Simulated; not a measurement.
# LiLaO2 (P2_1/c): V_La, q = −3

Aim: the structure, spin and electronic states of V_La in LiLaO2 (P2_1/c) with charge −3. The model is a cell of 64 host atoms with 1 La taken out.

Main program and level: unnamed code; plane-wave PAW DFT, PBEsol and r2SCAN; relaxation and single points of a defect supercell at fixed charge in a uniform background.

Most raw output is cut from this account.

### Step 1. The starting structure

The cell holds 63 atoms: 16 Li, 15 La and 32 O. Cell: a = 10.981 Å, b = 9.563 Å, c = 10.981 Å, α = 111.2°, β = 111.8°, γ = 111.1°. It derives from LiLaO2 (space group P2_1/c). Nearest the centre at fractional (0.313, 0.498, 0.614): O60 at 2.41 Å, O48 at 2.45 Å, O45 at 2.46 Å, O33 at 2.48 Å, O56 at 2.50 Å, O39 at 2.53 Å, O40 at 2.54 Å, Li7 at 2.75 Å. The cell carries charge −3.

Screening for the image-charge correction: ε∞ = (4.50, 4.58, 4.51), ε0 = principal values (19.87, 20.07, 24.42), from a response run on this crystal (DFPT, PBEsol) at that run's own cell.

The cell's shortest repeat is 9.6 Å.

### Step 2. Relaxation, PBEsol

Each atom starts 0.05 Å or so off its site in a random direction. Forces are taken at one point at (¼, ¼, ¼). The cell holds 3 electrons more than the neutral one, with a uniform background that keeps it neutral on the whole.

Input file qm3.relax/input.yaml:

```yaml
crystal:
  lattice:
    - [-7.10172383, 6.15869257, 5.67639954]
    - [4.55785073, -6.15869257, 5.72242795]
    - [7.10172383, 6.15869257, -5.67639954]
  atoms:
    - { symbol: Li, position: [0.33570452, 0.3238903, 0.34722589] }
    - { symbol: Li, position: [0.33570452, 0.8238903, 0.84722589] }
    - { symbol: Li, position: [0.83570452, 0.3238903, 0.84722589] }
    - { symbol: Li, position: [0.83570452, 0.8238903, 0.34722589] }
    - { symbol: Li, position: [0.02333559, 0.4261097, 0.26181421] }
    - { symbol: Li, position: [0.02333559, 0.9261097, 0.76181421] }
    - { symbol: Li, position: [0.52333559, 0.4261097, 0.76181421] }
    - { symbol: Li, position: [0.52333559, 0.9261097, 0.26181421] }
[... 52 atom lines left out ...]
    - { symbol: O, position: [0.21369119, 0.43499896, 0.35171625] }
    - { symbol: O, position: [0.21369119, 0.93499896, 0.85171625] }
    - { symbol: O, position: [0.71369119, 0.43499896, 0.85171625] }
    - { symbol: O, position: [0.71369119, 0.93499896, 0.35171625] }
  supercell: [1, 1, 1]
  defects: [{ vacancy: 16 }]
total_charge: -3
basis:
  ecutwfc: 420
  xc_grid: 2
hamiltonian:
  xc: pbesol
kpoints:
  mp_grid: { grid: [1, 1, 1], shift: [0.25, 0.25, 0.25] }
scf:
  occupations: { method: fixed }
  max_iter: 80
output:
  forces: true
  charged_corrections:
    epsilon: [4.5, 4.58, 4.51]
    static_epsilon: [[20.94, 0.0, 1.74], [0.0, 19.87, 0.0], [1.74, 0.0, 23.55]]
relax:
  f_tol: 0.02
  max_steps: 80
  random_displacement: { amplitude: 0.05, seed: 2570 }
checkpoint:
  write: "../qm3.relax.run"
  compress: false
  write_wavefunctions: true
  write_every: 100000
```

The run is started by

```bash
dft run input.yaml --threads 4 --pin off --max-ram 14131MiB --backend cpu --events-out ev --progress --plain --runs-dir out
```

It took 97 s on 4 threads of Arm Neoverse V1, shared host; peak memory 1.5 GiB.

Relaxation path:

| step | energy less that of the first step (eV) | largest force component (eV/Å) |
| --- | --- | --- |
| 1 | 0.0000 | 2.5161 |
| 2 | -2.9383 | 1.2606 |
| 3 | -3.7396 | 0.3601 |
| 4 | -3.9492 | 0.2687 |
| 5 | -4.0569 | 0.1118 |
| 6 | -4.1000 | 0.0884 |
| 7 | -4.1146 | 0.1154 |
| 8 | -4.1187 | 0.0727 |
| 9 | -4.1209 | 0.0197 |
| 10 | -4.1209 | 0.0198 |

The atoms that moved most (Å, from the sites as typed, ahead of the random displacement):

```
atom      dx      dy      dz  length
 Li7   0.329  -0.975   0.071   1.031
 Li4   0.128   0.065   0.416   0.440
 O48  -0.091   0.027  -0.404   0.415
 Li1   0.310  -0.028  -0.220   0.381
 Li2  -0.217   0.056  -0.093   0.242
 O33   0.191  -0.110  -0.083   0.235
 O62  -0.089   0.174   0.127   0.233
 O60  -0.094  -0.175   0.010   0.199
```

The largest force component ends at 0.0198 eV/Å, within the tolerance of 0.02 eV/Å. The energy fell by 4.12 eV, counted from the randomly displaced start.

The atoms nearest to the centre after the run:

```
atom  distance (Å)
 Li7         1.726
 O60         2.600
 Li1         2.613
 O56         2.631
 O45         2.632
 O40         2.648
 O39         2.691
 O33         2.718
```

### Step 3. Single point

The relaxed structure is kept and the sampling changed to a 2×2×2 shifted mesh. This run also reports how far each state near the gap is spread.

The sampling is now a 2×2×2 shifted mesh.

Input file qm3.point/input.yaml:

```yaml
crystal:
  checkpoint: "../qm3.relax.run"
  host: checkpoint
total_charge: -3
basis:
  ecutwfc: 420
  xc_grid: 2
hamiltonian:
  xc: pbesol
kpoints:
  mp_grid: { grid: [2, 2, 2], shift: [0.5, 0.5, 0.5] }
scf:
  occupations: { method: fermi_dirac, width: 0.01 }
  max_iter: 80
output:
  forces: true
  eigenvalues: true
  charged_corrections:
    epsilon: [4.5, 4.58, 4.51]
    static_epsilon: [[20.94, 0.0, 1.74], [0.0, 19.87, 0.0], [1.74, 0.0, 23.55]]
    defect_position: [0.313469, 0.497877, 0.614032]
  eigenstates: { localisation: true }
  populations: true
checkpoint:
  read: "../qm3.relax.run"
  write: "../qm3.point.run"
  compress: false
  write_wavefunctions: false
  write_every: 100000
```

Run time: 69 s. Hardware: 4 threads; peak memory 4.1 GiB; 4.5 min of CPU time.

Under PBEsol at a 2×2×2 shifted mesh the largest force component on this structure is 0.02 eV/Å.

States next to the filling edge at the first k-point, on the run's own zero (eigenstates.tsv). The participation number counts the atoms that a state is spread over, of 63; bands count from 0.

```
spin  band  energy (eV)  occupation  participation  largest share on  share
both   198        7.794        2.00           31.0               O48   0.07
both   199        7.837        2.00           28.6               O48   0.09
both   200        7.875        2.00           25.1               O45   0.09
both   201        7.911        2.00           20.4               O60   0.13
both   202        7.978        2.00           25.7               O45   0.10
both   203        8.009        2.00           27.8               O61   0.08
both   204       12.088        0.00           34.6              La24   0.07
both   205       12.144        0.00           35.6              La29   0.06
both   206       12.189        0.00           34.6              La26   0.07
both   207       12.255        0.00           33.1              La30   0.07
both   208       12.313        0.00           33.2              La21   0.06
```

Under PBEsol at the first k-point of a 2×2×2 shifted mesh, the highest filled state is spread over 28 of 63 atoms, and the lowest empty one, 4.08 eV above it, is spread over 35 of 63 atoms.

Valence electrons by atom (Löwdin), nearest atoms first, with the excess over far atoms of the same element, which can also hold differences between inequivalent host sites (the log counts sites from 0):

```csv
atom,distance from the centre (Å),electrons,excess
Li7,1.73,2.245,-0.021
O60,2.60,6.795,0.084
Li1,2.61,2.261,-0.005
O56,2.63,6.809,0.098
O45,2.63,6.734,0.024
O40,2.65,6.713,0.002
O39,2.69,6.728,0.018
O33,2.72,6.729,0.018
```

### Step 4. Single point, r2SCAN

r2SCAN on the same structure is run to see how far the result rests on the functional, though not on the errors that semilocal functionals share; the sampling changes too, to one point at (¼, ¼, ¼), so differences hold both changes. This run also reports how far each state near the gap is spread.

The sampling is now one point at (¼, ¼, ¼).

qm3.r2scan/input.yaml, as its differences from qm3.point/input.yaml of step 3:

```diff
@@ -5,8 +5,8 @@
 basis:
-  ecutwfc: 420
+  ecutwfc: 500
   xc_grid: 2
 hamiltonian:
-  xc: pbesol
+  xc: r2scan
 kpoints:
-  mp_grid: { grid: [2, 2, 2], shift: [0.5, 0.5, 0.5] }
+  mp_grid: { grid: [1, 1, 1], shift: [0.25, 0.25, 0.25] }
 scf:
@@ -24,4 +24,3 @@
 checkpoint:
-  read: "../qm3.relax.run"
-  write: "../qm3.point.run"
+  write: "../qm3.r2scan.run"
   compress: false
```

The job ended after 37 s (4 threads; peak memory 2.1 GiB).

Under r2SCAN at one point at (¼, ¼, ¼) the largest force component on this structure is 0.19 eV/Å, so it isn't at rest in these settings.

Under r2SCAN at one point at (¼, ¼, ¼), the highest filled state is spread over 27 of 63 atoms, and the lowest empty one, 4.63 eV above it, is spread over 34 of 63 atoms.

From the caveats of place-levels on the PBEsol run of this state at a 2×2×2 shifted mesh, each cut to its opening words:

- charge −3: it parts from the run at its places by a charge that spreads by about 3.4 Å along one vector (1.3 Å or more is wide), by its potential at epsilon [4.5, 4.58, [...]
- charge −3: its displacements don't fall off away from the defect: farther atoms stand 0.047 Å off the host's places

### Step 5. Results

```json
{
 "charge": "−3",
 "total moment": "none, the run has no spin polarisation",
 "energy gained in the first finished relaxation of this state as set up": "4.12 eV, from the randomly displaced start",
 "largest displacement from the ideal sites (PBEsol)": "1.03 Å",
 "atoms nearest to the centre (PBEsol)": "Li 1.73, O 2.60, Li 2.61, O 2.63, O 2.63, O 2.65, O 2.69 Å",
 "highest filled state at the first k-point (PBEsol, 2×2×2 shifted mesh)": "spread over 28 of 63 atoms",
 "lowest empty state at the first k-point (PBEsol, 2×2×2 shifted mesh)": "4.08 eV above it, spread over 35 of 63 atoms",
 "highest filled state at the first k-point (r2SCAN, one point at (¼, ¼, ¼))": "spread over 27 of 63 atoms",
 "lowest empty state at the first k-point (r2SCAN, one point at (¼, ¼, ¼))": "4.63 eV above it, spread over 34 of 63 atoms"
}
```

**Reading.** At charge −3 the cell relaxes by 4.12 eV from its start (a figure that depends in part on that start) in its first finished relaxation; after the last one (PBEsol) atoms stand up to 1.03 Å from the ideal sites; at the first k-point (PBEsol, 2×2×2 shifted mesh) the highest filled state is spread over 28 of 63 atoms and the lowest empty one lies 4.08 eV above it. place-levels (PBEsol) holds charge −3 at 0 μB, and puts (−2/−3) at 0.31 eV above the valence top, with a gap of 3.74 eV. The energy fell by 4.121 eV from the randomly displaced start; against the sites as typed, Li7 ends farthest off, by 1.03 Å. Against a neutral run at the same places, place-levels reads the difference in charge as wide (3.38 Å where it is widest against the cell, wide from 1.27 Å); the carrier so read can be that of either run. Limits (PBEsol results): PBEsol makes the gap too small and tends to spread out bound carriers; spin–orbit coupling, which can matter with heavy atoms, is left out.

[Logs are printed without paths, hosts, clocks, repeated set-up lines and the standing remarks that a program may print on its own settings, such as how far it seeks lower states.]

[Hosts, paths, dates, database ids (printed as entryN), source tags and the programs' standing remarks are cut or masked in the printed files.]

[A defect's name tells the site on which it was built; relaxed atoms can leave that site.]

[For some hosts the program warned that the k-mesh of the response run may be too coarse for force constants and the static dielectric constant; such warnings are not shown here.]
